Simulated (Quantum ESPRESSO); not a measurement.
**Collinear magnetic orders of NiAgO2 with Quantum ESPRESSO**

Aim: find out which collinear order of NiAgO2 costs least.

Method: PBE with U = 6 eV on Ni d (ortho-atomic projectors); plane waves with GBRV 1.5 PBE potentials, no spin-orbit coupling, in Quantum ESPRESSO 7.5.

**1. Set-up**

The structure is hexagonal, space group P6_3/mmc (No. 194). Conventional cell: a = 2.999 Å, b = 2.999 Å, c = 12.315 Å, α = 90.00°, β = 90.00°, γ = 120.00°. Nearest to Ni lie 6 O at 2.00 Å. Ag has 2 O at 2.07 Å nearest. Nearest to O lie 3 Ni at 2.00 Å and 1 Ag at 2.07 Å. Farther neighbours and most contacts between anions are not listed.

The cell comes from Materials Project 2023-11-01, a database of computed structures, and need not be the stable phase.

**2. Start 1: ferro ++**

The signs are those of the starting moments on the seeded atoms, the atoms that are given a moment.

The input, pw.in:

```
&CONTROL
  calculation = 'scf'
  prefix = 'pwscf'
  outdir = './tmp'
  pseudo_dir = './pseudo'
  disk_io = 'nowf'
/
&SYSTEM
  ibrav = 0
  celldm(1) = 8
  nat = 8
  ntyp = 3
  ecutwfc = 40
  ecutrho = 280
  nbnd = 64
  occupations = 'smearing'
  smearing = 'fd'
  degauss = 0.00367493
  nspin = 2
  starting_magnetization(1) = 0.1111
  starting_magnetization(2) = 0
  starting_magnetization(3) = 0
/
&ELECTRONS
  conv_thr = 1.6d-08
  electron_maxstep = 150
  mixing_beta = 0.3
/
ATOMIC_SPECIES
Ni     58.6934 ni_pbe_v1.4.uspp.F.UPF
Ag    107.8682 ag_pbe_v1.4.uspp.F.UPF
O      15.9990 o_pbe_v1.2.uspp.F.UPF
CELL_PARAMETERS alat
   0.7084495780681    0.0000000000000    0.0000000000000
  -0.3542247890223    0.6135353318995    0.0000000000000
   0.0000000000000    0.0000000000000    2.9090271524980
ATOMIC_POSITIONS crystal
Ni      0.0000000000    0.0000000000    0.5000000000
Ni      0.0000000000    0.0000000000    0.0000000000
Ag      0.6666666700    0.3333333300    0.7500000000
Ag      0.3333333300    0.6666666700    0.2500000000
O       0.3333333300    0.6666666700    0.4180620000
O       0.6666666700    0.3333333300    0.9180620000
O       0.6666666700    0.3333333300    0.5819380000
O       0.3333333300    0.6666666700    0.0819380000
K_POINTS automatic
10 10 2 0 0 0
HUBBARD {ortho-atomic}
U Ni-3d 6.0000
```

Run with:

```sh
OMP_NUM_THREADS=1 mpirun -n 4 pw.x -nk 4 -in pw.in > pw.out
```

The program printed:

```text
Program PWSCF v.7.5 starts

     Message from routine setup:
     using ibrav=0 with symmetry is DISCOURAGED, use correct ibrav instead

     K-points division:     npool     =       4
     Subspace diagonalization in iterative solution of the eigenvalue problem:

     G-vector sticks info
     --------------------
     sticks:   dense  smooth     PW     G-vecs:    dense   smooth      PW
     Sum         613     361    109                51111    22245    3771

     Using Slab Decomposition

     bravais-lattice index     =            0
     lattice parameter (alat)  =       8.0000  a.u.
     unit-cell volume          =     647.3904 (a.u.)^3
     number of atoms/cell      =            8
     number of atomic types    =            3
     number of electrons       =        98.00
     number of Kohn-Sham states=           64
     kinetic-energy cutoff     =      40.0000  Ry
     charge density cutoff     =     280.0000  Ry
     scf convergence threshold =      1.6E-08
     mixing beta               =       0.3000
     number of iterations used =            8  plain     mixing
     Exchange-correlation= SLA  PW   PBE  PBE
                           (   1   4   3   4   0   0   0)
     Hubbard projectors: ortho-atomic
     Hubbard parameters of DFT+U (Dudarev formulation) in eV:
     U(Ni-3d) =  6.0000

     Internal variables: lda_plus_u =T, lda_plus_u_kind = 0

     Internal variables: orbital_resolved =F, hub_pot_fix =F, apply_U = F

     celldm(1)=   8.000000  celldm(2)=   0.000000  celldm(3)=   0.000000
     celldm(4)=   0.000000  celldm(5)=   0.000000  celldm(6)=   0.000000

     crystal axes: (cart. coord. in units of alat)
               a(1) = (   0.708450   0.000000   0.000000 )
               a(2) = (  -0.354225   0.613535   0.000000 )
               a(3) = (   0.000000   0.000000   2.909027 )

     reciprocal axes: (cart. coord. in units 2 pi/alat)
               b(1) = (  1.411533  0.814949 -0.000000 )
               b(2) = (  0.000000  1.629898  0.000000 )
               b(3) = (  0.000000 -0.000000  0.343758 )

     PseudoPot. # 1 for Ni read from file:
     ni_pbe_v1.4.uspp.F.UPF
     Pseudo is Ultrasoft + core correction, Zval = 18.0
     Generated by new atomic code, or converted to UPF format
     Using radial grid of  865 points,  6 beta functions with:
                l(1) =   0
                l(2) =   0
                l(3) =   1
                l(4) =   1
                l(5) =   2
                l(6) =   2
     Q(r) pseudized with 10 coefficients,  rinner =    0.980   0.980   0.980
                                                       0.980   0.980

     PseudoPot. # 2 for Ag read from file:
     ag_pbe_v1.4.uspp.F.UPF
     Pseudo is Ultrasoft + core correction, Zval = 19.0
     Generated by new atomic code, or converted to UPF format
     Using radial grid of  887 points,  6 beta functions with:
                l(1) =   0
                l(2) =   0
                l(3) =   1
                l(4) =   1
                l(5) =   2
                l(6) =   2
     Q(r) pseudized with  6 coefficients,  rinner =    1.300   1.300   1.300
                                                       1.300   1.300

     PseudoPot. # 3 for O  read from file:
     o_pbe_v1.2.uspp.F.UPF
     Pseudo is Ultrasoft + core correction, Zval =  6.0
     Generated by new atomic code, or converted to UPF format
     Using radial grid of  737 points,  5 beta functions with:
                l(1) =   0
                l(2) =   0
                l(3) =   1
                l(4) =   1
                l(5) =   2
     Q(r) pseudized with  8 coefficients,  rinner =    0.900   0.900   0.900
                                                       0.900   0.900

     atomic species   valence    mass     pseudopotential
     Ni               18.00    58.69340     Ni( 1.00)
     Ag               19.00   107.86820     Ag( 1.00)
     O                 6.00    15.99900     O ( 1.00)

     Starting magnetic structure
     atomic species   magnetization
     Ni              0.111
     Ag              0.000
     O               0.000

     24 Sym. Ops., with inversion, found (12 have fractional translation)

   Cartesian axes

     site n.     atom                  positions (alat units)
         1        Ni     tau(   1) = (   0.0000000   0.0000000   1.4545136  )
         2        Ni     tau(   2) = (   0.0000000   0.0000000   0.0000000  )
         3        Ag     tau(   3) = (   0.3542248   0.2045118   2.1817704  )
         4        Ag     tau(   4) = (  -0.0000000   0.4090236   0.7272568  )
         5        O      tau(   5) = (  -0.0000000   0.4090236   1.2161537  )
         6        O      tau(   6) = (   0.3542248   0.2045118   2.6706673  )
         7        O      tau(   7) = (   0.3542248   0.2045118   1.6928734  )
         8        O      tau(   8) = (  -0.0000000   0.4090236   0.2383599  )

     number of k points=    28  Fermi-Dirac smearing, width (Ry)=  0.0037
                       cart. coord. in units 2pi/alat
        k(    1) = (   0.0000000   0.0000000   0.0000000), wk =   0.0050000
        k(    2) = (   0.0000000   0.0000000  -0.1718788), wk =   0.0050000
        k(    3) = (   0.0000000   0.1629898   0.0000000), wk =   0.0300000
        k(    4) = (   0.0000000   0.1629898  -0.1718788), wk =   0.0300000
        k(    5) = (   0.0000000   0.3259796   0.0000000), wk =   0.0300000
        [... 23 further k-points ...]

     Dense  grid:    51111 G-vectors     FFT dimensions: (  32,  32, 128)

     Smooth grid:    22245 G-vectors     FFT dimensions: (  24,  24,  96)

     Check: negative core charge=   -0.000008
     Generating pointlists ...
     new r_m :   0.1953 (alat units)  1.5622 (a.u.) for type    1
     new r_m :   0.2017 (alat units)  1.6134 (a.u.) for type    2
     new r_m :   0.1953 (alat units)  1.5622 (a.u.) for type    3

     Initial potential from superposition of free atoms

     starting charge      92.9999, renormalised to      98.0000

     STARTING HUBBARD OCCUPATIONS:

     =================== HUBBARD OCCUPATIONS ===================
     ------------------------ ATOM    1 ------------------------
     Tr[ns(  1)] (up, down, total) =   5.00000  3.00000  8.00000
     Atomic magnetic moment for atom   1 =   2.00000
     [... lines left out ...]
     ------------------------ ATOM    2 ------------------------
     Tr[ns(  2)] (up, down, total) =   5.00000  3.00000  8.00000
     Atomic magnetic moment for atom   2 =   2.00000
     [... lines left out ...]
     Number of occupied Hubbard levels =   16.0000

     Atomic wfc used for Hubbard projectors are orthogonalized

     Starting wfcs are   68 randomized atomic wfcs

     Self-consistent Calculation

     iteration #  1     ecut=    40.00 Ry     beta= 0.30
     Davidson diagonalization with overlap
     ethr =  1.00E-02,  avg # of iterations =  4.2

     =================== HUBBARD OCCUPATIONS ===================
     ------------------------ ATOM    1 ------------------------
     Tr[ns(  1)] (up, down, total) =   4.78437  4.55692  9.34129
     Atomic magnetic moment for atom   1 =   0.22746
     [... lines left out ...]
     ------------------------ ATOM    2 ------------------------
     Tr[ns(  2)] (up, down, total) =   4.78437  4.55692  9.34129
     Atomic magnetic moment for atom   2 =   0.22746
     [... lines left out ...]
     Number of occupied Hubbard levels =   18.6826

     total energy              =   -1369.63797914 Ry
     estimated scf accuracy    <      98.16554264 Ry

     total magnetization       =     0.40 Bohr mag/cell
     absolute magnetization    =     1.19 Bohr mag/cell

     iteration #  2     ecut=    40.00 Ry     beta= 0.30
     Davidson diagonalization with overlap
     ethr =  1.00E-02,  avg # of iterations =  4.4

     total energy              =   -1385.22169927 Ry
     estimated scf accuracy    <     240.02664061 Ry

     total magnetization       =     0.12 Bohr mag/cell
     absolute magnetization    =     0.20 Bohr mag/cell

     iteration #  3     ecut=    40.00 Ry     beta= 0.30
     Davidson diagonalization with overlap
     ethr =  1.00E-02,  avg # of iterations =  4.1

     total energy              =   -1404.69088900 Ry
     estimated scf accuracy    <      16.13607474 Ry

     total magnetization       =     0.29 Bohr mag/cell
     absolute magnetization    =     0.41 Bohr mag/cell

     [... further iterations left out ...]

     iteration # 16     ecut=    40.00 Ry     beta= 0.30
     Davidson diagonalization with overlap
     ethr =  2.87E-09,  avg # of iterations =  2.0

     total energy              =   -1406.42249859 Ry
     estimated scf accuracy    <       0.00000029 Ry

     total magnetization       =     2.00 Bohr mag/cell
     absolute magnetization    =     3.98 Bohr mag/cell

     iteration # 17     ecut=    40.00 Ry     beta= 0.30
     Davidson diagonalization with overlap
     ethr =  2.95E-10,  avg # of iterations =  1.9

     total energy              =   -1406.42249988 Ry
     estimated scf accuracy    <       0.00000014 Ry

     total magnetization       =     2.00 Bohr mag/cell
     absolute magnetization    =     3.98 Bohr mag/cell

     iteration # 18     ecut=    40.00 Ry     beta= 0.30
     Davidson diagonalization with overlap
     ethr =  1.47E-10,  avg # of iterations =  2.0

     total energy              =   -1406.42250069 Ry
     estimated scf accuracy    <       0.00000002 Ry

     total magnetization       =     2.00 Bohr mag/cell
     absolute magnetization    =     3.98 Bohr mag/cell

     iteration # 19     ecut=    40.00 Ry     beta= 0.30
     Davidson diagonalization with overlap
     ethr =  2.13E-11,  avg # of iterations =  1.8

     Magnetic moment per site  (integrated on atomic sphere of radius R)
     atom   1 (R=0.195)  charge= 15.4118  magn=  1.4164
     atom   2 (R=0.195)  charge= 15.4118  magn=  1.4164
     atom   3 (R=0.202)  charge= 15.3507  magn= -0.1086
     atom   4 (R=0.202)  charge= 15.3507  magn= -0.1086
     atom   5 (R=0.195)  charge=  5.4321  magn= -0.1702
     atom   6 (R=0.195)  charge=  5.4321  magn= -0.1702
     atom   7 (R=0.195)  charge=  5.4321  magn= -0.1702
     atom   8 (R=0.195)  charge=  5.4321  magn= -0.1702

     End of self-consistent calculation

     =================== HUBBARD OCCUPATIONS ===================
     ------------------------ ATOM    1 ------------------------
     Tr[ns(  1)] (up, down, total) =   4.81080  3.36406  8.17486
     Atomic magnetic moment for atom   1 =   1.44674
     [... lines left out ...]
     ------------------------ ATOM    2 ------------------------
     Tr[ns(  2)] (up, down, total) =   4.81080  3.36406  8.17486
     Atomic magnetic moment for atom   2 =   1.44674
     [... lines left out ...]
     Number of occupied Hubbard levels =   16.3497

     [... lines left out ...]
     the Fermi energy is    11.2307 ev

!    total energy              =   -1406.42250128 Ry
     estimated scf accuracy    <          4.7E-09 Ry
     smearing contrib. (-TS)   =      -0.00194178 Ry
     internal energy E=F+TS    =   -1406.42055949 Ry

     The total energy is F=E-TS. E is the sum of the following terms:
     one-electron contribution =    -833.74346877 Ry
     hartree contribution      =     464.35898952 Ry
     xc contribution           =    -157.89828827 Ry
     ewald contribution        =    -879.36213339 Ry
     Hubbard energy            =       0.22434143 Ry

     total magnetization       =     2.00 Bohr mag/cell
     absolute magnetization    =     3.98 Bohr mag/cell

     convergence has been achieved in  19 iterations

=------------------------------------------------------------------------------=
   JOB DONE.
=------------------------------------------------------------------------------=
```

The job ended after 55 s (4 MPI ranks of Intel Xeon 6975P-C (Granite Rapids), shared host; peak memory 0.8 GiB).

Spin moment in the atom's sphere by atom:

| atom | spin moment in the atom's sphere (μB) |
| --- | --- |
| Ni1 | 1.42 |
| Ni2 | 1.42 |
| Ag3 | -0.11 |
| Ag4 | -0.11 |
| O5 | -0.17 |
| O6 | -0.17 |
| O7 | -0.17 |
| O8 | -0.17 |

Numbers from this step:

- smearing term TS: 0.02642 eV
- magnetization: 2 μB
- absolute magnetization: 3.981 μB
- final state: ferromagnetic

(Part 1 of 2 ends here.)

[Logs and program files are shortened in this print: banners, set-up blocks, solver, clock and traceback lines can be left out without a mark of their own.]

[Logs are printed without paths, hosts, clocks, repeated set-up lines and the standing remarks that a program may print on its own settings, such as how far it seeks lower states.]

[Hosts, paths, dates, database ids (printed as entryN), source tags and the programs' standing remarks are cut or masked in the printed files.]

[Where a cell is said to come from a database of computed structures, the database is the Materials Project.]
